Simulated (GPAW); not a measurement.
# Quasiparticle renormalisation factor of cubic boron nitride from a single-pole screened interaction

An electron added to a crystal, or a hole left in it, polarises the other electrons. Only a part $Z$ of its spectral weight then remains in the sharp quasiparticle peak. In a linearised $G_0W_0$ calculation the same $Z$ multiplies the correction to each Kohn-Sham level, so a relative error in $Z$ passes straight into that correction. For cubic boron nitride, a wide-gap semiconductor with an indirect gap, $Z$ can be estimated from the valence density and the electronic dielectric constant alone. The first attempt below contains an error, which is found and put right further on.

## One pole for each wavenumber

The dynamic part of the screened interaction is given a single excitation energy at each $q$:

$$\varepsilon^{-1}(q,\omega)-1=\frac{\omega_p^2}{\omega^2-\tilde\omega_q^2},\qquad \tilde\omega_q=\frac{\omega_p}{\sqrt{1-1/\varepsilon(q)}}.$$

The numerator secures the correct high-frequency limit, and the static limit fixes $\tilde\omega_q$. The static screening is modelled by

$$\varepsilon(q)=1+\left[\frac{1}{\varepsilon_\infty-1}+\frac{q^2}{q_{TF}^2}+\left(\frac{\hbar^2q^2/2m_0}{\hbar\omega_p}\right)^2\right]^{-1}.$$

It tends to $\varepsilon_\infty$ at small $q$ and to the response of free electrons at large $q$.

The correlation self-energy then has poles at $\varepsilon'-\hbar\tilde\omega_q$ for filled states $\varepsilon'$ and at $\varepsilon'+\hbar\tilde\omega_q$ for empty ones, each with weight $v(q)(1-1/\varepsilon)\hbar\tilde\omega_q/2$. Two approximations remove the band structure: the sum over states is done by closure, and $|\varepsilon-\varepsilon'|$ is replaced by the free recoil energy $\hbar^2q^2/2m_0$. The angular integral leaves

$$-\Sigma'=\frac{2}{\pi}\frac{e^2}{4\pi\varepsilon_0}\int_0^\infty f(q)\,dq,\qquad f=\frac{(1-1/\varepsilon)\,\hbar\tilde\omega_q}{2\,(\hbar\tilde\omega_q+\hbar^2q^2/2m_0)^2},$$

and $Z=1/(1-\Sigma')$, where the prime denotes the derivative with respect to energy.

## Density, plasma energy and screening

The starting structure came from the Crystallography Open Database.

| quantity | symbol | value | unit | origin |
| --- | --- | --- | --- | --- |
| volume of the cell | $V$ | 11.81 | Å³ | from the cell |
| valence electrons in the cell: 1 B × 3 + 1 N × 5 | $N$ | 8 | – | counted from the periodic table |
| origin of the cell | $\text{cell}$ | measured (diffraction) | – | structure |
| k-point mesh of the calculation | $\mathbf{k}$ | 8×8×8 | – | setting of the run |
| electronic dielectric constant with local fields from a separate response run (24×24×24 mesh), mean | $\varepsilon_\infty$ | 4.564 | – | computed [1] |
| Kohn-Sham gap on the mesh | $E_g$ | 4.457 | eV | computed [2] |
| frequency treatment of the reference | $\omega$ | full frequency, Hilbert transform | – | setting of the run |

[1] Computed: GPAW 26.7.0, DFT, PBE, plane-wave PAW (GPAW data sets), scalar-relativistic, linear-response TDDFT, optical limit.

[2] Computed: GPAW 26.7.0, G0W0 on PBE, plane waves, PAW.

Constants: $\hbar^2/2m_0$ = 3.81 eV Å²; $e^2/4\pi\varepsilon_0$ = 14.4 eV Å; $a_B$ = 0.52918 Å.

The valence density is

$$n=\frac{N}{V}=\frac{8}{11.81\ \text{Å}^3}=0.6774\ \text{Å}^{-3}.$$

The free-electron plasma energy follows as

$$\hbar\omega_p=\sqrt{8\pi n\,\frac{e^2}{4\pi\varepsilon_0}\,\frac{\hbar^2}{2m_0}}=\sqrt{8\pi\times0.6774\times14.4\times3.81}\ \text{eV}=30.56\ \text{eV},$$

and the Thomas-Fermi wavenumber as

$$q_{TF}=\sqrt{\frac{4(3\pi^2n)^{1/3}}{\pi a_B}}=\sqrt{\frac{4\times(20.06)^{1/3}}{1.662}}\ \text{Å}^{-1}=2.557\ \text{Å}^{-1}.$$

The integral is done by the midpoint rule, with intervals of $0.5\ \text{Å}^{-1}$ up to $4.5\ \text{Å}^{-1}$.

model screening and integrand at the centres of intervals of 0.5 1/Å (from the model's formulas):

| q (1/Å) | 1/ε | ħω̃ (eV) | recoil (eV) | integrand (1/eV) |
| --- | --- | --- | --- | --- |
| 0.25 | 0.225 | 34.7 | 0.238 | 0.0110 |
| 0.75 | 0.271 | 35.8 | 2.14 | 0.00907 |
| 1.25 | 0.358 | 38.1 | 5.95 | 0.00630 |
| 1.75 | 0.472 | 42.1 | 11.7 | 0.00385 |
| 2.25 | 0.592 | 47.8 | 19.3 | 0.00217 |
| 2.75 | 0.699 | 55.7 | 28.8 | 0.00117 |
| 3.25 | 0.784 | 65.8 | 40.2 | 6.32×10⁻⁴ |
| 3.75 | 0.846 | 77.9 | 53.6 | 3.47×10⁻⁴ |
| 4.25 | 0.890 | 92.1 | 68.8 | 1.96×10⁻⁴ |

The first row, for example, gives

$$f=\frac{(1-0.225)\times34.7}{2\,(34.7+0.238)^2}\ \text{eV}^{-1}=0.0110\ \text{eV}^{-1}.$$

The last column adds up to $\sum f=0.0347\ \text{eV}^{-1}$. The tail beyond the table would add only about one per cent. Hence

$$-\Sigma'=\frac{2\times14.4}{\pi}\times0.0347\times0.5=0.159.$$

The units eV Å, eV⁻¹ and Å⁻¹ cancel, as they must for a slope.

## The renormalisation factor

With the slope inserted in $Z=1/(1-\Sigma')$,

$$Z=\frac{1}{1-0.159}=1.19.$$

This cannot be right. $Z$ is the share of a total spectral weight of one, and a share cannot exceed the whole.

The fault lies in the last substitution. The number 0.159 is $-\Sigma'$, but it was inserted as $\Sigma'$. The sign can be checked on a single pole: a term $a/(E-E_j)$ with positive $a$ has the derivative $-a/(E-E_j)^2$, which is negative on either side of the pole. Filled and empty states therefore both make $\Sigma'$ negative, and

$$Z=\frac{1}{1+0.159}=0.863.$$

The missing weight goes mainly into plasmon satellites. In the long-wave limit the model puts the satellite below a valence peak by

$$\hbar\tilde\omega_0=\frac{30.56\ \text{eV}}{\sqrt{1-1/4.564}}=34.6\ \text{eV}.$$

## Against a full-frequency calculation

The reference is itself computed: $G_0W_0$ on PBE, with the full frequency dependence of the screening.

| quantity | this estimate | held against | unit | estimate less reference |
| --- | --- | --- | --- | --- |
| Z, against G₀W₀ at the valence-band top | 0.863 | 0.829 (a) | – | +0.034 (+4.1 %) |
| Z, against the conduction-band bottom | 0.863 | 0.856 (a) | – | +0.0070 (+0.8 %) |
| slope, against the mean of the two edges | 0.159 | 0.188 (a) | – | −0.0290 (−15.4 %) |

(a) Full calculation, as in [2].

The slope is the sharper test, because an error of 15 % in it changes $Z$ by only about 2 %. The model slope is too small, and its single $Z$ lies above the reference at both edges. A homogeneous model cannot distinguish the edges at all.

Where the recoil is small, the sign of the single-pole error can be shown. Let $L(\omega)$ be the true loss spectrum at one $q$, and take averages with weight $L/\omega$. The static limit and the sum rule fix the total weight and $\langle\omega^2\rangle=\tilde\omega_q^2$, while the slope at small recoil goes as $\langle1/\omega\rangle$. This average is never less than $1/\sqrt{\langle\omega^2\rangle}$, the single-pole value. For a modest relative spread $s$ it is larger by a factor of about $1+\tfrac32s^2$. Recoil weakens this effect. With $x$ as the ratio of the recoil energy to $\hbar\tilde\omega_q$, the coefficient $\tfrac32$ becomes $(3-4x-x^2)/[2(1+x)^2]$. It turns negative in the last two rows of the table, but these carry little weight, and its average weighted with the integrand is about 1.0. A spread of a third at every $q$, or roughly 12 eV at long waves, would thus raise the slope by about 1.0/9 = 11 %. The miss in the mean slope is 0.0290/0.159 = 18 % of the model value, so such a spread would cover about three fifths of it. A spread of this size is plausible, since interband excitations begin far below the plasma energy, but it is assumed here and not taken from a computed loss spectrum.

The recoil approximation is the other large uncertainty. Without recoil, the table would give a slope about a third larger, so a moderate error in the assumed energy differences also matters. Its sign is open: the mean of $|\varepsilon-\varepsilon'|$ is at least the recoil energy, which lowers the slope, but the spread about that mean raises it. The comparison does not separate this cause from the first.

The dielectric constant is not to blame. At long waves the slope goes as $(1-1/\varepsilon_\infty)^{3/2}$, so an error of 5 % in $\varepsilon_\infty$ would shift it by only about 2 %. The reference, moreover, rests on PBE screening too, so an error of PBE itself largely drops out of the comparison.

The reference has its own uncertainty. On its $8\times8\times8$ mesh, the cell around $q=0$ has a radius of roughly $0.2\ \text{Å}^{-1}$ and holds about an eighth of the model slope. An error of a third in that cell would move $Z$ by about 0.005. The difference at the conduction-band bottom is hardly larger; the one at the valence-band top is well outside this range. The full calculation also gives a smaller $Z$ than the model at the other levels it covers, so the model's bias towards one is systematic, and the close match at the conduction-band bottom is not typical.

For cubic boron nitride, then, density and $\varepsilon_\infty$ give a $Z$ near the gap of 0.863, good to a few per cent but somewhat too close to one.

## Where the formula holds

- **Temperature:** Thermal excitation across the gap is negligible at ordinary temperatures. Lattice vibrations are absent from the model, however. Within about a phonon energy of a band edge, polar electron-phonon coupling adds its own renormalisation, and polaron theory is needed.
- **Size:** The crystal must be many atomic layers thick. In a film of a few layers, long-wave screening weakens and the interaction must be treated as that of a thin sheet.
- **Doping:** Free carriers must be sparse. At heavy doping they add a low-energy plasmon, which needs a second pole.
- **Coupling:** The slope must be small compared with one, as it is here. For narrow, strongly correlated shells, methods beyond first order in the screened interaction take over. A cumulant expansion is the better tool for the satellites themselves.
- **Energy:** The state must lie near the gap. Far inside the bands, real excitations can be emitted, and lifetimes and the full frequency dependence become essential.

Measured cost of this study's runs, whether or not they are used above (GPAW, PBE, BN, 2 atoms), on shared hosts:

| run | k-mesh | cutoff | bands | screening cutoff | frequencies | local-field cutoff | hardware | wall time |
| --- | --- | --- | --- | --- | --- | --- | --- | --- |
| SCF | 12×12×12 | 600 eV | – | – | – | – | 4 MPI ranks of Intel Xeon Platinum 8488C (Sapphire Rapids) | 4.2 s |
| states at fixed density | 8×8×8 | 600 eV | 185 | – | – | – | 4 MPI ranks of Intel Xeon Platinum 8488C (Sapphire Rapids) | 4.1 s |
| G0W0 | 8×8×8 | 600 eV | 81 | 210 eV | full frequency | – | 4 MPI ranks of Intel Xeon Platinum 8488C (Sapphire Rapids) | 1.8 min |
| SCF | 11×11×11 | 450 eV | – | – | – | – | 1 thread of Arm Neoverse V2 | 3.8 s |
| states at fixed density | 24×24×24 | 450 eV | – | – | – | – | 1 thread of Arm Neoverse V2 | 32 s |
| dielectric function | 24×24×24 | 450 eV | – | – | – | 60 eV | 1 thread of Arm Neoverse V2 | 5.7 s |

Each time is that of one step. Some steps read the files of earlier runs, which need not all be listed here.
